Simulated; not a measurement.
# Charge trapping in a frame of liquid diethyl ether from 300 K (75 atoms)

Aim: add and remove one electron in a frame of liquid diethyl ether from 300 K (75 atoms), with atoms held and relaxed, and read trapping energy and localisation.

Program: an electronic-structure code. Level of theory: Kohn-Sham DFT, r2SCAN+D4, PAW (set soft_2), plane waves. Results are calculated unless marked as measured.

### 1. The starting structure

The cell holds 75 atoms: 20 C, 5 O and 50 H. Cell: a = 9.535 Å, b = 9.535 Å, c = 9.535 Å, α = 90.0°, β = 90.0°, γ = 90.0°. 5 diethyl ether placed at random, at 0.71 g/cm³; overlaps pushed apart, then 10 ps at 450 K with MMFF94 bonds, angles, torsions, charges and radii (Halgren, J. Comput. Chem. 17, 490 (1996)) in harmonic and 12-6 forms. Snapshot after 20 ps at 300 K and fixed volume.

Limits known from the start: The network of contacts between molecules at the start is that of the classical potential that made the cell, and needn't be the one that DFT or experiment would give. Sampling is at Γ alone, for a cell whose shortest periodic width is 10 Å. The liquid is relaxed first, so the results are those of a frozen frame at zero temperature.

### 2. Single point at the start

A single point comes first, to see the forces before anything moves.

input.yaml

```yaml
crystal:
  lattice:
    - [9.53465, 0.0, 0.0]
    - [0.0, 9.53465, 0.0]
    - [0.0, 0.0, 9.53465]
  atoms:
    - { symbol: C, position: [0.90982, 0.08928, 0.76188] }
    - { symbol: C, position: [0.00141, 0.96622, 0.71679] }
    - { symbol: O, position: [0.93226, 0.91155, 0.59629] }
    - { symbol: C, position: [0.00547, 0.79476, 0.53692] }
    - { symbol: C, position: [0.92773, 0.72963, 0.41962] }
    - { symbol: H, position: [0.94988, 0.13118, 0.86349] }
    - { symbol: H, position: [0.80579, 0.04791, 0.77848] }
    - { symbol: H, position: [0.90097, 0.17142, 0.68424] }
    - { symbol: H, position: [0.10781, 0.99553, 0.69251] }
    - { symbol: H, position: [0.00142, 0.87728, 0.79961] }
    - { symbol: H, position: [0.03947, 0.71704, 0.62227] }
    - { symbol: H, position: [0.09666, 0.83266, 0.48959] }
    - { symbol: H, position: [0.87628, 0.81587, 0.36512] }
    - { symbol: H, position: [0.84462, 0.66472, 0.4613] }
    - { symbol: H, position: [0.00183, 0.66709, 0.35383] }
    - { symbol: C, position: [0.11735, 0.35638, 0.34735] }
    - { symbol: C, position: [0.20413, 0.23179, 0.28522] }
    - { symbol: O, position: [0.15208, 0.21287, 0.15019] }
    - { symbol: C, position: [0.23142, 0.10233, 0.09013] }
    - { symbol: C, position: [0.15561, 0.96098, 0.10016] }
    - { symbol: H, position: [0.12911, 0.44452, 0.27939] }
    - { symbol: H, position: [0.16025, 0.37248, 0.45112] }
    - { symbol: H, position: [0.0014, 0.3401, 0.35316] }
    - { symbol: H, position: [0.31338, 0.26786, 0.2827] }
    - { symbol: H, position: [0.18282, 0.1406, 0.35294] }
    - { symbol: H, position: [0.34111, 0.09853, 0.11578] }
    - { symbol: H, position: [0.22517, 0.14071, 0.97988] }
    - { symbol: H, position: [0.19504, 0.87453, 0.04089] }
    - { symbol: H, position: [0.04108, 0.96821, 0.06077] }
    - { symbol: H, position: [0.14258, 0.93621, 0.21301] }
    - { symbol: C, position: [0.57516, 0.34336, 0.48179] }
    - { symbol: C, position: [0.67814, 0.23405, 0.43805] }
    - { symbol: O, position: [0.65876, 0.2213, 0.28538] }
    - { symbol: C, position: [0.75129, 0.11921, 0.23544] }
    - { symbol: C, position: [0.76454, 0.14379, 0.07879] }
    - { symbol: H, position: [0.46993, 0.3089, 0.47539] }
    - { symbol: H, position: [0.58748, 0.43935, 0.42256] }
    - { symbol: H, position: [0.59427, 0.3565, 0.59745] }
    - { symbol: H, position: [0.78467, 0.27684, 0.43912] }
    - { symbol: H, position: [0.68449, 0.13423, 0.49206] }
    - { symbol: H, position: [0.70126, 0.01336, 0.25329] }
    - { symbol: H, position: [0.85325, 0.1224, 0.28249] }
    - { symbol: H, position: [0.82004, 0.24109, 0.05952] }
    - { symbol: H, position: [0.65732, 0.15454, 0.02485] }
    - { symbol: H, position: [0.81924, 0.05038, 0.04226] }
    - { symbol: C, position: [0.46525, 0.01214, 0.72556] }
    - { symbol: C, position: [0.53158, 0.87195, 0.73588] }
    - { symbol: O, position: [0.41858, 0.77387, 0.73242] }
    - { symbol: C, position: [0.48002, 0.63913, 0.73073] }
    - { symbol: C, position: [0.3749, 0.53336, 0.66906] }
    - { symbol: H, position: [0.39911, 0.02174, 0.64019] }
    - { symbol: H, position: [0.55043, 0.08939, 0.70428] }
    - { symbol: H, position: [0.4058, 0.03208, 0.82033] }
    - { symbol: H, position: [0.60307, 0.85999, 0.64693] }
    - { symbol: H, position: [0.60559, 0.85756, 0.8239] }
    - { symbol: H, position: [0.50217, 0.60762, 0.84357] }
    - { symbol: H, position: [0.57444, 0.63689, 0.66306] }
    - { symbol: H, position: [0.36732, 0.54754, 0.55738] }
    - { symbol: H, position: [0.26907, 0.55637, 0.72104] }
    - { symbol: H, position: [0.39326, 0.43101, 0.70135] }
    - { symbol: C, position: [0.81214, 0.5435, 0.911] }
    - { symbol: C, position: [0.77546, 0.57984, 0.06358] }
    - { symbol: O, position: [0.64228, 0.64529, 0.05387] }
    - { symbol: C, position: [0.55878, 0.60805, 0.17445] }
    - { symbol: C, position: [0.42538, 0.69356, 0.1563] }
    - { symbol: H, position: [0.77713, 0.62059, 0.83816] }
    - { symbol: H, position: [0.76398, 0.44578, 0.8712] }
    - { symbol: H, position: [0.92788, 0.52994, 0.90046] }
    - { symbol: H, position: [0.77707, 0.49218, 0.13285] }
    - { symbol: H, position: [0.85775, 0.65632, 0.0998] }
    - { symbol: H, position: [0.60901, 0.63598, 0.26875] }
    - { symbol: H, position: [0.52856, 0.49708, 0.17331] }
    - { symbol: H, position: [0.35604, 0.68026, 0.24362] }
    - { symbol: H, position: [0.37563, 0.67076, 0.05731] }
    - { symbol: H, position: [0.45398, 0.80471, 0.14607] }
kpoints:
  mp_grid: { grid: [1, 1, 1] }
hamiltonian:
  xc: r2scan
  dispersion: d4
scf:
  occupations: { method: fixed }
output:
  forces: true
```

On the command line:

```console
$ dft run input.yaml --threads 4 --pin off --max-ram 12288MiB --backend cpu --events-out ev --progress --plain --runs-dir out
```

Numbers of over 12 decimals in the logs are rounded to 6 here.

Output:

```text
[...]
Pseudopotentials: kind: paw
Pseudopotential: C, paw, valence charge 4, recommended cutoff 500 eV (meta_gga), C.paw
Pseudopotential: O, paw, valence charge 6, recommended cutoff 500 eV (meta_gga), O.paw
Pseudopotential: H, paw, valence charge 1, recommended cutoff 500 eV (meta_gga), H.paw
[... 6 lines on functional and potentials left out ...]
Crystal: 75 atoms, lattice volume = 866.791 Å³
Basis set: ecut = 500 eV, 22119 PW (Γ), exchange–correlation on 288×288×288 points (64 copies of the dense FFT grid, shifted against one another)
Bands: 155, of which v1, the nominal top of the filled ones, is band 80 counted from 1 (79 counted from 0)
Symmetry: 1 space group operations
Space group: P1 (ITA 1), of the structure as read, at distance tolerance 9.5e-5 Å
k-points: 1
[... 9 lines on functional and potentials left out ...]
Initial density: superposition of atomic densities (neutral atoms: chi_scale 0, normalization atom), corrected by the library's trained network
Initial wavefunctions: pseudopotential atomic-orbital guess
[...]
SCF iter   1: F=—  HF=-8680.058071 eV  |F-HF|=—  |Δ(HF+E_count)|=         —  Δρ=5.77e-3  dr2=3.13e-1  dr2_τ=5.00e0  ethr=1.77e-3  ⟨swp⟩=5.0  Hψ=505  notcnv=0  defer=72
preconditioner: auto → Resta (q_TF=auto, 2.059 Å⁻¹)  ε∞=2.0  [insulator: Δε(μ)=5.069 eV  Ē_g=15.525 eV  n_scr=122 (ndim 8)  ℏωp=15.4 eV  f_vac=0.311  ε∞_Penn≈2.0]
SCF iter   2: F=—  HF=-8678.895493 eV  |F-HF|=—  |Δ(HF+E_count)|=    1.16e0  Δρ=3.47e-3  dr2=7.27e-2  dr2_τ=4.85e-3  ethr=1.96e-4  ⟨swp⟩=3.0  Hψ=251  notcnv=0  defer=73
SCF iter   3: F=—  HF=-8678.914356 eV  |F-HF|=—  |Δ(HF+E_count)|=   1.89e-2  Δρ=9.09e-4  dr2=1.07e-2  dr2_τ=1.35e-3  ethr=4.54e-5  ⟨swp⟩=4.0  Hψ=170  notcnv=0  defer=17
automatic band count: iteration 3 solves 99 bands in place of 155: the levels show a gap, and the empty bands left out lie too high to hold charge; the band table lists the bands solved (type scf.n_extra_bands for more)
SCF iter   4: F=—  HF=-8678.920871 eV  |F-HF|=—  |Δ(HF+E_count)|=   6.52e-3  Δρ=3.46e-4  dr2=1.38e-3  dr2_τ=1.27e-4  ethr=6.71e-6  ⟨swp⟩=4.0  Hψ=171  notcnv=0  defer=17
SCF iter   5: F=—  HF=-8678.923158 eV  |F-HF|=—  |Δ(HF+E_count)|=   2.29e-3  Δρ=1.49e-4  dr2=2.42e-4  dr2_τ=2.80e-5  ethr=8.66e-7  ⟨swp⟩=4.0  Hψ=171  notcnv=0  defer=17
SCF iter   6: F=—  HF=-8678.923677 eV  |F-HF|=—  |Δ(HF+E_count)|=   5.20e-4  Δρ=4.52e-5  dr2=2.22e-5  dr2_τ=2.52e-6  ethr=1.51e-7  ⟨swp⟩=3.0  Hψ=169  notcnv=0  defer=17
SCF iter   7: F=—  HF=-8678.924339 eV  |F-HF|=—  |Δ(HF+E_count)|=   6.62e-4  Δρ=1.47e-5  dr2=1.91e-6  dr2_τ=1.98e-7  ethr=1.39e-8  ⟨swp⟩=2.0  Hψ=181  notcnv=0  defer=17
SCF iter   8: F=—  HF=-8678.924346 eV  |F-HF|=—  |Δ(HF+E_count)|=   7.12e-6  Δρ=1.02e-5  dr2=7.36e-7  dr2_τ=1.01e-7  ethr=1.20e-9  ⟨swp⟩=3.0  Hψ=171  notcnv=0  defer=17
SCF iter   9: F=-8678.924347 eV  HF=-8678.924347 eV  |F-HF|=1.63e-7  |Δ(HF+E_count)|=   2.83e-7  Δρ=2.08e-6  dr2=4.28e-8  dr2_τ=2.81e-9  ethr=6.25e-11  ⟨swp⟩=3.0  Hψ=405  notcnv=0
SCF 1 converged in 9 iterations: F = -8678.924347 eV  dr2 = 4.28e-8
[...]
SCF converged after 9 iterations
Free energy (F): -8678.924347 eV
Harris-Foulkes:  -8678.924347 eV  (|F-HF|=1.63e-7)
Internal energy: -8678.924347 eV  (E = F + TS)
E sigma→0 (E₀):  -8678.924347 eV
Fermi energy:    -2.334144 eV
--- Per-component energies (eV) ---
[...]
Σ components = -8678.924347   (vs F -8678.924347, Δ=0.00e0)
--- Forces (eV/Å), atoms counted from 1 ---
  atom   1  C      0.88356172    -0.40311349     1.20138410
  atom   2  C     -1.52257820    -0.99774308     0.55854549
  atom   3  O      0.12839661    -0.77126433    -0.35945231
  atom   4  C      0.18889062    -0.49081205     1.83926977
[...]
atom  75  H     -0.05497825    -0.12560156     0.33480812
  max |Σ_I F_I| component: 9.71e-5 eV/Å
```

Run time: 28 s. Hardware: 4 threads of Intel Xeon at 2.80GHz (Skylake/Cascade Lake), shared host; peak memory 2.1 GiB; 1.7 min of CPU time.

The column dr2 measures how far the density is from self-consistency, as an energy; F and HF (Harris–Foulkes) agree once it is small.

The r.m.s. force at the start is 0.91 eV/Å.

### 3. Relaxation

With the cell held, the atoms are moved downhill towards a nearby minimum.

input.yaml

```yaml
crystal:
  lattice:
    - [9.53465, 0.0, 0.0]
    - [0.0, 9.53465, 0.0]
    - [0.0, 0.0, 9.53465]
  atoms:
    [... the 75 atom lines of step 2 ...]
kpoints:
  mp_grid: { grid: [1, 1, 1] }
hamiltonian:
  xc: r2scan
  dispersion: d4
scf:
  occupations: { method: fixed }
output:
  forces: true
relax:
  f_tol: 0.06
  max_steps: 150
```

Output:

```text
[...]
Crystal: 75 atoms, lattice volume = 866.791 Å³
Basis set: ecut = 500 eV, 22119 PW (Γ), exchange–correlation on 288×288×288 points (64 copies of the dense FFT grid, shifted against one another)
Bands: 155, of which v1, the nominal top of the filled ones, is band 80 counted from 1 (79 counted from 0)
Symmetry: 1 space group operations
[...]
k-points: 1
[...]
SCF iter   1: F=—  HF=-8680.058071 eV  |F-HF|=—  |Δ(HF+E_count)|=         —  Δρ=5.77e-3  dr2=3.13e-1  dr2_τ=5.00e0  ethr=1.77e-3  ⟨swp⟩=5.0  Hψ=505  notcnv=0  defer=72
[...]
SCF iter   7: F=-8678.924346 eV  HF=-8678.924339 eV  |F-HF|=6.60e-6  |Δ(HF+E_count)|=   6.25e-5  Δρ=1.48e-5  dr2=1.95e-6  dr2_τ=2.05e-7  ethr=1.40e-8  ⟨swp⟩=4.0  Hψ=320  notcnv=0
SCF 1 converged in 7 iterations: F = -8678.924346 eV  dr2 = 1.95e-6
[...]
relax step   1: F+E_penalty+E_count = -8678.92434567 eV  Δ(F+E_penalty+E_count) = +0.000e0 eV  max|allowed force component| = 3.705e0 eV/Å  Δτ_max = 0.0000 Å  (7 SCF iters, dr2 threshold 9.00e-5 eV, accepted)
[... from here on, the SCF cycles and remarks between the steps are left out ...]
relax step   2: F+E_penalty+E_count = -8681.14163692 eV  Δ(F+E_penalty+E_count) = -2.217e0 eV  max|allowed force component| = 1.086e0 eV/Å  Δτ_max = 0.1902 Å  (7 SCF iters, dr2 threshold 1.00e-4 eV, accepted)
relax step   3: F+E_penalty+E_count = -8681.45366000 eV  Δ(F+E_penalty+E_count) = -3.120e-1 eV  max|allowed force component| = 4.954e-1 eV/Å  Δτ_max = 0.1939 Å  (6 SCF iters, dr2 threshold 7.37e-5 eV, accepted)
relax step   4: F+E_penalty+E_count = -8681.54003804 eV  Δ(F+E_penalty+E_count) = -8.638e-2 eV  max|allowed force component| = 2.284e-1 eV/Å  Δτ_max = 0.2000 Å  (6 SCF iters, dr2 threshold 2.11e-5 eV, accepted)
relax step   5: F+E_penalty+E_count = -8681.60041718 eV  Δ(F+E_penalty+E_count) = -6.038e-2 eV  max|allowed force component| = 3.325e-1 eV/Å  Δτ_max = 0.1953 Å  (6 SCF iters, dr2 threshold 1.09e-5 eV, accepted)
relax step   6: F+E_penalty+E_count = -8681.63782962 eV  Δ(F+E_penalty+E_count) = -3.741e-2 eV  max|allowed force component| = 1.801e-1 eV/Å  Δτ_max = 0.1275 Å  (6 SCF iters, dr2 threshold 2.35e-5 eV, accepted)
relax step   7: F+E_penalty+E_count = -8681.66993484 eV  Δ(F+E_penalty+E_count) = -3.211e-2 eV  max|allowed force component| = 1.569e-1 eV/Å  Δτ_max = 0.1951 Å  (7 SCF iters, dr2 threshold 9.52e-6 eV, accepted)
relax step   8: F+E_penalty+E_count = -8681.68874802 eV  Δ(F+E_penalty+E_count) = -1.881e-2 eV  max|allowed force component| = 1.881e-1 eV/Å  Δτ_max = 0.1950 Å  (7 SCF iters, dr2 threshold 7.22e-6 eV, accepted)
relax step   9: F+E_penalty+E_count = -8681.70503866 eV  Δ(F+E_penalty+E_count) = -1.629e-2 eV  max|allowed force component| = 1.955e-1 eV/Å  Δτ_max = 0.1705 Å  (6 SCF iters, dr2 threshold 2.68e-5 eV, accepted)
relax step  10: F+E_penalty+E_count = -8681.72353158 eV  Δ(F+E_penalty+E_count) = -1.849e-2 eV  max|allowed force component| = 1.889e-1 eV/Å  Δτ_max = 0.1948 Å  (7 SCF iters, dr2 threshold 3.82e-5 eV, accepted)
relax step  11: F+E_penalty+E_count = -8681.73707974 eV  Δ(F+E_penalty+E_count) = -1.355e-2 eV  max|allowed force component| = 2.047e-1 eV/Å  Δτ_max = 0.1944 Å  (7 SCF iters, dr2 threshold 3.33e-5 eV, accepted)
relax step  12: F+E_penalty+E_count = -8681.74579483 eV  Δ(F+E_penalty+E_count) = -8.715e-3 eV  max|allowed force component| = 1.805e-1 eV/Å  Δτ_max = 0.1095 Å  (6 SCF iters, dr2 threshold 3.91e-5 eV, accepted)
relax step  13: F+E_penalty+E_count = -8681.75651007 eV  Δ(F+E_penalty+E_count) = -1.072e-2 eV  max|allowed force component| = 1.702e-1 eV/Å  Δτ_max = 0.1917 Å  (7 SCF iters, dr2 threshold 2.53e-5 eV, accepted)
relax step  14: F+E_penalty+E_count = -8681.76396401 eV  Δ(F+E_penalty+E_count) = -7.454e-3 eV  max|allowed force component| = 1.338e-1 eV/Å  Δτ_max = 0.0981 Å  (6 SCF iters, dr2 threshold 2.25e-5 eV, accepted)
relax step  15: F+E_penalty+E_count = -8681.77384205 eV  Δ(F+E_penalty+E_count) = -9.878e-3 eV  max|allowed force component| = 1.339e-1 eV/Å  Δτ_max = 0.1953 Å  (7 SCF iters, dr2 threshold 1.11e-5 eV, accepted)
relax step  16: F+E_penalty+E_count = -8681.77889412 eV  Δ(F+E_penalty+E_count) = -5.052e-3 eV  max|allowed force component| = 1.718e-1 eV/Å  Δτ_max = 0.1364 Å  (6 SCF iters, dr2 threshold 1.11e-5 eV, accepted)
relax step  17: F+E_penalty+E_count = -8681.78376824 eV  Δ(F+E_penalty+E_count) = -4.874e-3 eV  max|allowed force component| = 1.668e-1 eV/Å  Δτ_max = 0.1040 Å  (6 SCF iters, dr2 threshold 2.95e-5 eV, accepted)
relax step  18: F+E_penalty+E_count = -8681.78884376 eV  Δ(F+E_penalty+E_count) = -5.076e-3 eV  max|allowed force component| = 1.153e-1 eV/Å  Δτ_max = 0.1188 Å  (6 SCF iters, dr2 threshold 2.62e-5 eV, accepted)
relax step  19: F+E_penalty+E_count = -8681.79165007 eV  Δ(F+E_penalty+E_count) = -2.806e-3 eV  max|allowed force component| = 5.968e-2 eV/Å  Δτ_max = 0.0941 Å  (6 SCF iters, dr2 threshold 6.35e-6 eV, accepted)
relax step  20: F+E_penalty+E_count = -8681.79165145 eV  Δ(F+E_penalty+E_count) = -1.379e-6 eV  max|allowed force component| = 5.946e-2 eV/Å  Δτ_max = 0.0000 Å  (4 SCF iters, accepted)
relax step  21: F+E_penalty+E_count = -8681.79303894 eV  Δ(F+E_penalty+E_count) = -1.387e-3 eV  max|allowed force component| = 2.391e-2 eV/Å  Δτ_max = 0.0610 Å  (8 SCF iters, accepted)
relax step  22: F+E_penalty+E_count = -8681.79399635 eV  Δ(F+E_penalty+E_count) = -9.574e-4 eV  max|allowed force component| = 2.857e-2 eV/Å  Δτ_max = 0.0635 Å  (8 SCF iters, accepted)
relax step  23: F+E_penalty+E_count = -8681.79470343 eV  Δ(F+E_penalty+E_count) = -7.071e-4 eV  max|allowed force component| = 3.367e-2 eV/Å  Δτ_max = 0.0666 Å  (8 SCF iters, accepted)
[...]
SCF iter   2: F=-8681.794703 eV  HF=-8681.794703 eV  |F-HF|=3.68e-8  |Δ(HF+E_count)|=   3.19e-8  Δρ=7.34e-7  dr2=9.94e-9  dr2_τ=1.75e-9  ethr=3.69e-11  ⟨swp⟩=4.0  Hψ=373  notcnv=0
SCF 24 converged in 2 iterations: F = -8681.794703 eV  dr2 = 9.94e-9
SCF converged after 2 iterations
Free energy (F): -8681.794703 eV
[...]
Internal energy: -8681.794703 eV  (E = F + TS)
E sigma→0 (E₀):  -8681.794703 eV
Fermi energy:    -2.442979 eV
[...]
Σ components = -8681.794703   (vs F -8681.794703, Δ=0.00e0)
--- Forces (eV/Å), atoms counted from 1 ---
  atom   1  C     -0.00169698    -0.01089894    -0.00531499
  atom   2  C      0.00469198     0.01336870     0.01332848
  atom   3  O      0.00503963    -0.01526900    -0.00321060
  atom   4  C      0.00128837     0.00410399     0.00663944
[...]
atom  75  H      0.00229983     0.00255067    -0.00315952
  max |Σ_I F_I| component: 7.60e-5 eV/Å
--- Relaxed structure (23 steps of the walk, 23 accepted, 0 SCFs on fresh bases) ---
  F+E_penalty+E_count = -8681.79470343 eV   max|allowed force component| = 3.367e-2 eV/Å
  atoms:
    - { symbol: C, position: [0.960020, 0.161635, 0.741331] }
    - { symbol: C, position: [0.00289191, 1.010021, 0.725354] }
    - { symbol: O, position: [0.935295, 0.952674, 0.606020] }
    - { symbol: C, position: [-0.024002, 0.811499, 0.582661] }
[...]
- { symbol: H, position: [0.538418, 0.872892, 0.065735] }
```

Run time: 8.9 min. Hardware: 4 threads; peak memory 2.2 GiB; 33 min of CPU time.

The relaxation converged after 23 steps, 2.87 eV below its start, with a largest force component of 0.034 eV/Å.

[end of part 1 of 4]

[Logs are printed without paths, hosts, clocks, repeated set-up lines and the standing remarks that a program may print on its own settings, such as how far it seeks lower states.]

[Hosts, paths, dates, database ids (printed as entryN), source tags and the programs' standing remarks are cut or masked in the printed files.]

[The MMFF94 radii named for the starting cell were scaled by 0.96; in molecules described by MMFF94, hydrogen bound to N, O or S took a small fixed 12-6 site in their place.]
